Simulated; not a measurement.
# Mg2Ge (Fm-3m): zone-centre modes under pressure

Aim: how do the optical modes of Mg2Ge (Fm-3m) move with volume?

Program: an electronic-structure code. Level of theory: DFT LDA, scalar-relativistic, plane waves, PAW; PAW set soft_1. Results are calculated unless marked as measured.

The database entry behind the starting cell differs from later determinations by our own check (0.1 to 0.3 % short, probably kX units), so it need not match the best structure at ambient conditions.

### Step 1. The starting structure

Symmetry: Fm-3m, No. 225, cubic system. Conventional cell: a = 6.378 Å, b = 6.378 Å, c = 6.378 Å, α = 90.00°, β = 90.00°, γ = 90.00°. Nearest to Mg lie 4 Ge at 2.76 Å. Nearest to Ge lie 8 Mg at 2.76 Å. Farther neighbours are not listed.

### Step 2. Bringing the structure to rest

Harmonic phonons are second derivatives at a point where the forces vanish, and they are wanted at zero stress, so atoms and cell are relaxed first.

The input, input.yaml:

```yaml
crystal:
  lattice:
    - [0.0, 3.189, 3.189]
    - [3.189, 0.0, 3.189]
    - [3.189, 3.189, 0.0]
  atoms:
    - { symbol: Mg, position: [0.25, 0.25, 0.25] }
    - { symbol: Mg, position: [0.75, 0.75, 0.75] }
    - { symbol: Ge, position: [0.0, 0.0, 0.0] }
kpoints:
  mp_grid: { grid: [10, 10, 10] }
hamiltonian:
  xc: lda
  pseudopotentials: { kind: paw, paw: { folder: soft_1 }, xc_functional: pbe }
scf:
  occupations: { method: gaussian, width: 0.01 }
output:
  forces: true
  stress: true
  eigenvalues: true
  write_density: true
  write_potential: true
  elf: true
  volumetric_format: npy
relax:
  adjacent_minimum: "off"
  f_tol: 0.005
  max_steps: 80
  cell: { stress_tol: 0.05 }
```

On the command line:

```bash
$ dft run input.yaml --threads 4 --pin off --max-ram 10240MiB --backend cpu --events-out ev --progress --plain --runs-dir out
```

Numbers of over 12 decimals in the logs are rounded to 6 here.

What it wrote:

```text
Engine: dft, x86_64-unknown-linux-gnu
Pseudopotentials: kind: paw
Pseudopotential: Mg, paw, valence charge 10, recommended cutoff 420 eV (normal), soft_1/Mg.paw
Pseudopotential: Ge, paw, valence charge 14, recommended cutoff 420 eV (normal), soft_1/Ge.paw
Functional definition: SPW92
  exchange = slater_x
  correlation = pw_c
Crystal: 3 atoms, lattice volume = 64.862 Å³
Basis set: ecut = 420 eV, 1243 PW (Γ)
Bands: 21, of which v1, the nominal top of the filled ones, is band 17 counted from 1 (16 counted from 0)
Symmetry: 48 space group operations
Space group: Fm-3m (ITA 225), of the structure as read, at distance tolerance 4.0e-5 Å
k-points: 47 of 1000
Non-local potential: Mg, projectors of the file, l = 0: 3, l = 1: 2, l = 2: 1
Non-local potential: Ge, projectors of the file, l = 0: 2, l = 1: 2, l = 2: 3, l = 3: 1
PAW form: soft (Blöchl's): semilocal exchange-correlation on the pseudo side does not see the compensation charge
PAW frozen core: Mg, regenerated for the run's functional, and the local potential with it (the file was generated under x = pbe(κ = 0.804, μ = 0.219515), c = pbe(β = 0.066725))
PAW frozen core: Ge, regenerated for the run's functional, and the local potential with it (the file was generated under x = pbe(κ = 0.804, μ = 0.219515), c = pbe(β = 0.066725))
PAW one-centre angular grid: Mg, 110 points (default); XC on 64 Gauss nodes
PAW one-centre angular grid: Ge, 590 points (default); XC on 64 Gauss nodes
Initial density: superposition of atomic densities (chi_scale 0.1, normalization cell, long waves kept (reshape's long-wave potential 0.00 eV rms))
Initial wavefunctions: pseudopotential atomic-orbital guess
Functional: x = slater, c = lda
SCF iter   1: F=—  HF=-8019.988565 eV  |F-HF|=—  |Δ(HF+E_count)|=         —  Δρ=3.16e-2  dr2=5.80e-1  ethr=3.10e-3  ⟨swp⟩=6.1  Hψ=4483  notcnv=0
preconditioner: auto → none  [insulator: Δε(μ)=0.389 eV  Ē_g=7.544 eV  σ=0.010 eV  W_gap=1.00  n_scr=14 (ndim 8)  ℏωp=13.0 eV  f_vac=0.000  D(μ)=0.00/eV (n_scr^D=0)  ε∞_Penn≈4.0]
SCF iter   2: F=—  HF=-8019.849552 eV  |F-HF|=—  |Δ(HF+E_count)|=   1.39e-1  Δρ=1.23e-2  dr2=7.56e-2  ethr=1.70e-3  ⟨swp⟩=2.0  Hψ=1973  notcnv=0
SCF iter   3: F=—  HF=-8019.850448 eV  |F-HF|=—  |Δ(HF+E_count)|=   8.96e-4  Δρ=2.84e-3  dr2=3.36e-3  ethr=2.22e-4  ⟨swp⟩=2.0  Hψ=1598  notcnv=0
SCF iter   4: F=—  HF=-8019.851128 eV  |F-HF|=—  |Δ(HF+E_count)|=   6.80e-4  Δρ=1.20e-3  dr2=5.37e-4  ethr=9.90e-6  ⟨swp⟩=2.5  Hψ=1629  notcnv=0
SCF iter   5: F=—  HF=-8019.851273 eV  |F-HF|=—  |Δ(HF+E_count)|=   1.45e-4  Δρ=2.89e-4  dr2=5.81e-5  ethr=1.58e-6  ⟨swp⟩=2.0  Hψ=1596  notcnv=0
SCF iter   6: F=—  HF=-8019.851247 eV  |F-HF|=—  |Δ(HF+E_count)|=   2.65e-5  Δρ=4.89e-5  dr2=1.47e-6  ethr=1.71e-7  ⟨swp⟩=2.0  Hψ=1410  notcnv=0
SCF iter   7: F=-8019.851246 eV  HF=-8019.851246 eV  |F-HF|=1.42e-8  |Δ(HF+E_count)|=   7.77e-7  Δρ=4.42e-6  dr2=1.14e-8  ethr=2.94e-10  ⟨swp⟩=6.9  Hψ=6468  notcnv=0
SCF 1 converged in 7 iterations: F = -8019.851246 eV  dr2 = 1.14e-8
  greatest PAW one-centre occupation: 1.000 electrons in one spin orbital (limit 2), on the Mg atom at site 1 (counted from 0), in its partial waves of l = 0
relax step   1: F+E_penalty+E_count = -8019.85124584 eV  Δ(F+E_penalty+E_count) = +0.000e0 eV  max|allowed force component| = 4.626e-17 eV/Å  Δτ_max = 0.0000 Å  P = -2.227 GPa  Ω = 64.862 Å³  (7 SCF iters, dr2 threshold 1.00e-7 eV, accepted)
Crystal: 3 atoms, lattice volume = 61.557 Å³
Initial density: handed on by an earlier stage of this run
Initial wavefunctions: those handed on with the density
iter 1 solved again at ethr=7.30e-6 eV; its pass at ethr=3.10e-3 eV (dr2=2.48e-3 eV) is discarded
SCF iter   1: F=—  HF=-8019.871333 eV  |F-HF|=—  |Δ(HF+E_count)|=         —  Δρ=1.70e-3  dr2=2.46e-3  ethr=7.30e-6  ⟨swp⟩=2.0  Hψ=5975  notcnv=0
preconditioner: auto → none  [insulator: Δε(μ)=0.113 eV  Ē_g=7.640 eV  σ=0.010 eV  W_gap=1.00  n_scr=14 (ndim 8)  ℏωp=13.4 eV  f_vac=0.018  D(μ)=0.00/eV (n_scr^D=0)  ε∞_Penn≈4.1]
SCF iter   2: F=—  HF=-8019.870557 eV  |F-HF|=—  |Δ(HF+E_count)|=   7.76e-4  Δρ=7.63e-4  dr2=3.62e-4  ethr=7.25e-6  ⟨swp⟩=2.0  Hψ=1259  notcnv=0
SCF iter   3: F=—  HF=-8019.870441 eV  |F-HF|=—  |Δ(HF+E_count)|=   1.15e-4  Δρ=1.52e-4  dr2=1.15e-5  ethr=1.07e-6  ⟨swp⟩=2.2  Hψ=1506  notcnv=0
SCF iter   4: F=—  HF=-8019.870439 eV  |F-HF|=—  |Δ(HF+E_count)|=   2.64e-6  Δρ=3.25e-5  dr2=6.40e-7  ethr=3.37e-8  ⟨swp⟩=2.0  Hψ=1410  notcnv=0
SCF iter   5: F=-8019.870438 eV  HF=-8019.870438 eV  |F-HF|=7.20e-8  |Δ(HF+E_count)|=   3.77e-7  Δρ=1.80e-5  dr2=9.62e-8  ethr=8.82e-10  ⟨swp⟩=9.9  Hψ=7171  notcnv=0
SCF 2 converged in 5 iterations: F = -8019.870438 eV  dr2 = 9.62e-8
  Residual-converged pass: ⟨swp⟩=1.0  Hψ=1177  notcnv=0  max |occ|·‖R‖ = 7.0e-9 eV (tolerance 1.0e-8 eV)  dr2=9.62e-8  dr2_onsite=3.98e-8  max |Δocc| = 6.8e-21
  greatest PAW one-centre occupation: 1.000 electrons in one spin orbital (limit 2), on the Mg atom at site 1 (counted from 0), in its partial waves of l = 1
relax step   2: F+E_penalty+E_count = -8019.87043830 eV  Δ(F+E_penalty+E_count) = -1.919e-2 eV  max|allowed force component| = 8.327e-17 eV/Å  Δτ_max = 0.0000 Å  P = +0.513 GPa  Ω = 61.557 Å³  energy of the carried Pulay correction = +2.147e-4 eV  (5 SCF iters, dr2 threshold 3.00e-7 eV, accepted)
Crystal: 3 atoms, lattice volume = 62.150 Å³
iter 1 solved again at ethr=2.81e-7 eV; its pass at ethr=3.10e-3 eV (dr2=9.54e-5 eV) is discarded
SCF iter   1: F=—  HF=-8019.871307 eV  |F-HF|=—  |Δ(HF+E_count)|=         —  Δρ=3.25e-4  dr2=8.91e-5  ethr=2.81e-7  ⟨swp⟩=2.4  Hψ=5444  notcnv=0
preconditioner: auto → none  [insulator: Δε(μ)=0.097 eV  Ē_g=7.586 eV  σ=0.010 eV  W_gap=1.00  n_scr=14 (ndim 8)  ℏωp=13.3 eV  f_vac=0.024  D(μ)=0.00/eV (n_scr^D=0)  ε∞_Penn≈4.1]
SCF iter   2: F=—  HF=-8019.871279 eV  |F-HF|=—  |Δ(HF+E_count)|=   2.81e-5  Δρ=1.41e-4  dr2=1.29e-5  ethr=2.62e-7  ⟨swp⟩=1.8  Hψ=1094  notcnv=0
SCF iter   3: F=—  HF=-8019.871275 eV  |F-HF|=—  |Δ(HF+E_count)|=   4.57e-6  Δρ=2.45e-5  dr2=3.55e-7  ethr=3.80e-8  ⟨swp⟩=2.0  Hψ=1039  notcnv=0
SCF iter   4: F=-8019.871274 eV  HF=-8019.871274 eV  |F-HF|=1.61e-9  |Δ(HF+E_count)|=   7.19e-8  Δρ=5.73e-6  dr2=7.80e-9  ethr=8.82e-10  ⟨swp⟩=8.9  Hψ=6013  notcnv=0
SCF 3 converged in 4 iterations: F = -8019.871274 eV  dr2 = 7.80e-9
relax step   3: F+E_penalty+E_count = -8019.87127446 eV  Δ(F+E_penalty+E_count) = -8.362e-4 eV  max|allowed force component| = 2.930e-17 eV/Å  Δτ_max = 0.0000 Å  P = -0.035 GPa  Ω = 62.150 Å³  energy of the carried Pulay correction = +1.754e-4 eV  (4 SCF iters, dr2 threshold 3.00e-7 eV, accepted)
Initial wavefunctions: pseudopotential atomic-orbital guess (no wavefunctions were taken with the density)
iter 1 solved again at ethr=3.75e-8 eV; its pass at ethr=3.10e-3 eV (dr2=1.28e-5 eV) is discarded
SCF iter   1: F=—  HF=-8019.871089 eV  |F-HF|=—  |Δ(HF+E_count)|=         —  Δρ=1.51e-5  dr2=3.20e-8  ethr=3.75e-8  ⟨swp⟩=4.2  Hψ=7585  notcnv=0
preconditioner: auto → none  [insulator: Δε(μ)=0.101 eV  Ē_g=7.587 eV  σ=0.010 eV  W_gap=1.00  n_scr=14 (ndim 8)  ℏωp=13.3 eV  f_vac=0.024  D(μ)=0.00/eV (n_scr^D=0)  ε∞_Penn≈4.1]
SCF iter   2: F=—  HF=-8019.871090 eV  |F-HF|=—  |Δ(HF+E_count)|=   5.20e-7  Δρ=1.21e-5  dr2=3.92e-8  ethr=9.41e-11  ⟨swp⟩=2.9  Hψ=1923  notcnv=0
SCF iter   3: F=—  HF=-8019.871090 eV  |F-HF|=—  |Δ(HF+E_count)|=   2.68e-9  Δρ=3.28e-6  dr2=3.81e-9  ethr=9.41e-11  ⟨swp⟩=2.0  Hψ=1410  notcnv=0
SCF iter   4: F=—  HF=-8019.871090 eV  |F-HF|=—  |Δ(HF+E_count)|=   1.48e-9  Δρ=5.06e-7  dr2=8.17e-11  ethr=1.12e-11  ⟨swp⟩=2.0  Hψ=1410  notcnv=0
SCF iter   5: F=-8019.871090 eV  HF=-8019.871090 eV  |F-HF|=3.64e-12  |Δ(HF+E_count)|=  1.46e-11  Δρ=7.88e-8  dr2=2.09e-12  ethr=1.00e-12  ⟨swp⟩=5.2  Hψ=3998  notcnv=0
SCF 4 converged in 5 iterations: F = -8019.871090 eV  dr2 = 2.09e-12
relax step   4: F+E_penalty+E_count = -8019.87108954 eV  Δ(F+E_penalty+E_count) = +1.849e-4 eV  max|allowed force component| = 3.701e-17 eV/Å  Δτ_max = 0.0000 Å  P = -0.034 GPa  Ω = 62.150 Å³  stress off target by 3.42e-2 GPa  SCF on the basis re-selected at this cell (its energy is not comparable with the rows above)  (5 SCF iters)
basis re-selected at this cell: Δ(F+E_penalty+E_count) = +1.849e-4 eV, ΔP = +0.001 GPa vs the last step (what re-selecting the basis moved, of the pressure what is left beyond the Pulay correction that the steps carried, after the strain that the cell walked since its last selection, with what the two solves' SCF thresholds leave and, on support functions, any second-order correction that the steps lacked; it is no measure of the basis error at this ecutwfc). The dense FFT grid was sized anew with the basis: this SCF ran on 30×30×30 points, the steps before it on 32×32×32, so part of this shift can come from that change (see relax.cell in the input reference). [rest of the remark cut]
SCF converged after 5 iterations
Free energy (F): -8019.871090 eV
Harris-Foulkes:  -8019.871090 eV  (|F-HF|=3.64e-12)
Internal energy: -8019.871090 eV  (E = F + TS)
E sigma→0 (E₀):  -8019.871090 eV
Fermi energy:    7.109862 eV
--- Per-component energies (eV) ---
  E_band       = -844.742136
  E_kinetic    = 235.870560
  E_local      = -5642.636040  (includes V_loc(G=0)·N_el)
  E_nonlocal   = 612.228267
  E_hartree    = 2234.679887
  E_xc         = -125.217708
  E_vxc        = -135.528847  (∫ρ·V_xc dr)
  E_paw        = -2494.280029  (= ΣΔE_a)
  E_vpaw       = -384.035605  (= ΣTr[D̂ρ^β])
  E_aug_tail   = -0.000237  (compensation charges beyond the density's cutoff)
  E_ewald      = -2842.725075
  E_core_change = 2.209285  (= ΣΔE_core)
  E_smearing   = -0.000000  (= −TS)
  E_closure    = 0.000000  (closes the sum)
  Σ components = -8019.871090   (vs F -8019.871090, Δ=0.00e0)
--- Forces (eV/Å), atoms counted from 1 ---
  atom   1  Mg     0.00000000     0.00000000     0.00000000
  atom   2  Mg     0.00000000     0.00000000     0.00000000
  atom   3  Ge     0.00000000    -0.00000000     0.00000000
  max |Σ_I F_I| component: 1.11e-16 eV/Å
--- Stress (GPa, compression-positive) ---
       -0.034167      -0.000000      -0.000000
       -0.000000      -0.034167      -0.000000
        0.000000      -0.000000      -0.034167
  P = ⅓ Tr σ = -0.0342 GPa (-0.342 kbar)
--- Band table (eV; the first three rows and the last of 47) ---
  k-point 0: bands = [... 13 lower, -2.9169, 7.0594, 7.0594, 7.0594, 8.2149, 9.9541, 9.9541, 9.9541]
  k-point 1: bands = [... 13 lower, -2.8297, 6.0457, 6.9512, 6.9512, 8.7628, 10.1499, 10.1499, 10.2361]
  k-point 2: bands = [... 13 lower, -2.5785, 4.6454, 6.7216, 6.7216, 8.6952, 10.4245, 10.4245, 11.3702]
  k-point 46: bands = [... 13 lower, -1.1051, 2.9773, 3.6547, 4.3201, 9.3196, 10.0087, 11.5163, 11.9507]
--- Relaxed structure (3 steps of the walk, 3 accepted, 1 SCFs on fresh bases) ---
  F+E_penalty+E_count = -8019.87108954 eV   max|allowed force component| = 3.701e-17 eV/Å   (the final SCF, on the basis selected at the relaxed cell)
  cell:  # Å, volume = 62.1498 Å³
    - [0, 3.143909, 3.143909]
    - [3.143909, 0, 3.143909]
    - [3.143909, 3.143909, 0]
  atoms:
    - { symbol: Mg, position: [0.25, 0.25, 0.25] }
    - { symbol: Mg, position: [0.750000, 0.750000, 0.750000] }
    - { symbol: Ge, position: [0, 0, 0] }
```

The job ended after 3.3 s (4 threads of AMD EPYC 7B13 (Zen 3), shared host; peak memory 0.46 GiB).

Relaxation path:

| step | energy less that of the first step (eV) | largest force component (eV/Å) | pressure (GPa) | volume (Å³) |
| --- | --- | --- | --- | --- |
| 1 | 0.0000 | 0.0000 | -2.23 | 64.86 |
| 2 | -0.0192 | 0.0000 | 0.51 | 61.56 |
| 3 | -0.0200 | 0.0000 | -0.04 | 62.15 |
| 4* | -0.0198 | 0.0000 | -0.03 | 62.15 |

Relaxation steps marked * repeat the geometry before them on a plane-wave basis chosen anew for their cell, so energy and pressure can jump there.

Forces are held to the 48 operations that the run works with; a distortion that breaks them can't arise in this run.

| conventional cell, symmetrised | before | after | change |
| --- | --- | --- | --- |
| a (Å) | 6.378 | 6.288 | -1.4 % |
| b (Å) | 6.378 | 6.288 | -1.4 % |
| c (Å) | 6.378 | 6.288 | -1.4 % |
| volume (Å³/atom) | 21.62 | 20.72 | -4.2 % |

Final coordinates:

```
Mg Ge
1.0
     0.00000    3.14391    3.14391
     3.14391    0.00000    3.14391
     3.14391    3.14391    0.00000
Mg Ge
2 1
Direct
  0.25000 0.25000 0.25000
  0.75000 0.75000 0.75000
  0.00000 0.00000 0.00000
```

Numbers from this step:

| Item | Value |
| --- | --- |
| pressure | -0.03417 GPa |
| gap on the k-mesh | 0.1009 eV |
| volume per atom | 20.72 Å³ |

Valence density in the ac plane of a cell with a along [110], b along [-110] and c along [001] of the cube at fractional y = 0.000, with atoms of Mg and Ge within 0.2 Å of it. It is the smooth field of the valence electrons, not physical close to the nuclei.

Ten steps, logarithmic in the rise over the least value, from '_' (0 e/Å³) to '@' (35 e/Å³), each cell a mean:
```
%%++::..__________..::**%%##--....________....--##
==::....__________....::==--::..____________..::--
......__..--++--____............__..====..__......
________::##%%##::________________++%%%%==________
________::##%%##::________________++%%%%++________
__________--++--__________________..++==..________
__________________________________________________
__________________________________________________
__________________________________________________
__________________________________________________
__________..::..____________________::..__________
________..++##++..________________--####--________
________::##@@##::________________++@@%%++________
....____..++##++..____......______--####--______..
::....____..::..__......::::....____::::____....::
**==....__________....==**++::..____________..::++
@@**::..__________..::**@@%%==....________....==%%
```
Columns run along a (8.9 Å), rows up along c (6.3 Å), edges of the conventional cell, whose origin can differ from the input's. Atoms in or near the plane, at fractional coordinates: Mg at (0.25, 0.25), Mg at (0.75, 0.25), Mg at (0.25, 0.75), Mg at (0.75, 0.75), Ge at (0.00, 0.00), Ge at (0.50, 0.00).

Electrostatic potential energy in the ac plane of a cell with a along [110], b along [-110] and c along [001] of the cube at fractional y = 0.000, with atoms of Mg and Ge within 0.2 Å of it. With pseudopotentials it is smooth inside the atoms' cores, unlike the true potential.

Ten even steps from '_' (-77 eV) to '@' (10 eV), each cell a mean:
```
######@@@@@@@@@@@@@@##########%%@@@@@@@@@@@@%%####
####%%@@@@%%%%%%@@@@%%######%%@@@@@@%%%%@@@@@@%%##
%%@@@@@@%%++==++%%@@@@@@%%%%@@@@@@##====##@@@@@@%%
@@@@@@@@**..__..**@@@@@@@@@@@@@@%%==____==%%@@@@@@
@@@@@@@@**..__..**@@@@@@@@@@@@@@%%==____==%%@@@@@@
@@@@@@@@%%++--++%%@@@@@@@@@@@@@@@@##====##@@@@@@@@
@@@@@@@@@@%%%%%%@@@@@@@@@@@@@@@@@@@@%%%%@@@@@@@@@@
@@@@@@@@@@@@@@@@@@@@@@@@@@@@@@@@@@@@@@@@@@@@@@@@@@
@@@@@@@@@@@@@@@@@@@@@@@@@@@@@@@@@@@@@@@@@@@@@@@@@@
@@@@@@@@@@@@@@@@@@@@@@@@@@@@@@@@@@@@@@@@@@@@@@@@@@
@@@@@@@@%%##**##@@@@@@@@@@@@@@@@@@%%####%%@@@@@@@@
@@@@@@@@##--..--##@@@@@@@@@@@@@@%%++....++%%@@@@@@
@@@@@@@@**..__..**@@@@@@@@@@@@@@%%--____--%%@@@@@@
@@@@@@@@##--..--##@@@@@@@@@@@@@@%%++....++%%@@@@@@
##%%@@@@%%##**##%%@@@@%%##%%%%@@@@%%####%%@@@@%%##
####%%@@@@@@@@@@@@@@%%########%%@@@@@@@@@@@@%%####
######@@@@@@@@@@@@@@##########%%@@@@@@@@@@@@%%####
```
Columns run along a (8.9 Å; values clipped at the 3rd and 97th percentile), rows up along c (6.3 Å), edges of the conventional cell, whose origin can differ from the input's. Atoms in or near the plane, at fractional coordinates: Mg at (0.25, 0.25), Mg at (0.75, 0.25), Mg at (0.25, 0.75), Mg at (0.75, 0.75), Ge at (0.00, 0.00), Ge at (0.50, 0.00).

ELF in the ac plane of a cell with a along [110], b along [-110] and c along [001] of the cube at fractional y = 0.000, with atoms of Mg and Ge within 0.2 Å of it. It is the smooth field of the valence electrons, not physical close to the nuclei.

Ten even steps from '_' (0.02) to '@' (0.67), each cell a mean:
```
::--##@@@@++--++@@@@##----::++%%@@##====##@@%%++--
++**%%@@++....::++@@%%**++++##@@%%--....--%%@@##++
%%%%@@##..::--::::##@@%%%%%%@@@@--..----::==@@@@%%
@@@@%%--::==::--::--%%@@@@@@@@**..--------..**@@@@
****==..::--::==::..++******++--..--::----..--++**
::::::..__------__..::::::::::..__..----..__..::::
____......__..__......______......__..____......__
______..::------::..__________..::--------::..____
______..--======--..__________..::--====--::..____
____....::::....::..__________..::::....::....____
........__..::..__..............____....____......
====--....==----....--======--::__--====::__::--==
%%##**::::--..--::::**##%%%%##==..==::::--..==##%%
%%@@@@==::----==..++@@@@%%@@@@##::----==--::%%@@@@
**%%@@%%--..::..--%%@@%%**##%%@@++..::....**@@%%##
--++%%@@##--..--%%@@%%++--==**@@@@++::::++@@@@**--
**--**@@@@**==**@@@@**--++--++%%@@%%++++%%@@%%==--
```
Columns run along a (8.9 Å), rows up along c (6.3 Å), edges of the conventional cell, whose origin can differ from the input's. Atoms in or near the plane, at fractional coordinates: Mg at (0.25, 0.25), Mg at (0.75, 0.25), Mg at (0.25, 0.75), Mg at (0.75, 0.75), Ge at (0.00, 0.00), Ge at (0.50, 0.00).

In this step the volume went from 21.62 to 20.72 Å³/atom.

(Part 1 of 2 ends here.)

[Logs are printed without paths, hosts, clocks, repeated set-up lines and the standing remarks that a program may print on its own settings, such as how far it seeks lower states.]

[Hosts, paths, dates, database ids (printed as entryN), source tags and the programs' standing remarks are cut or masked in the printed files.]
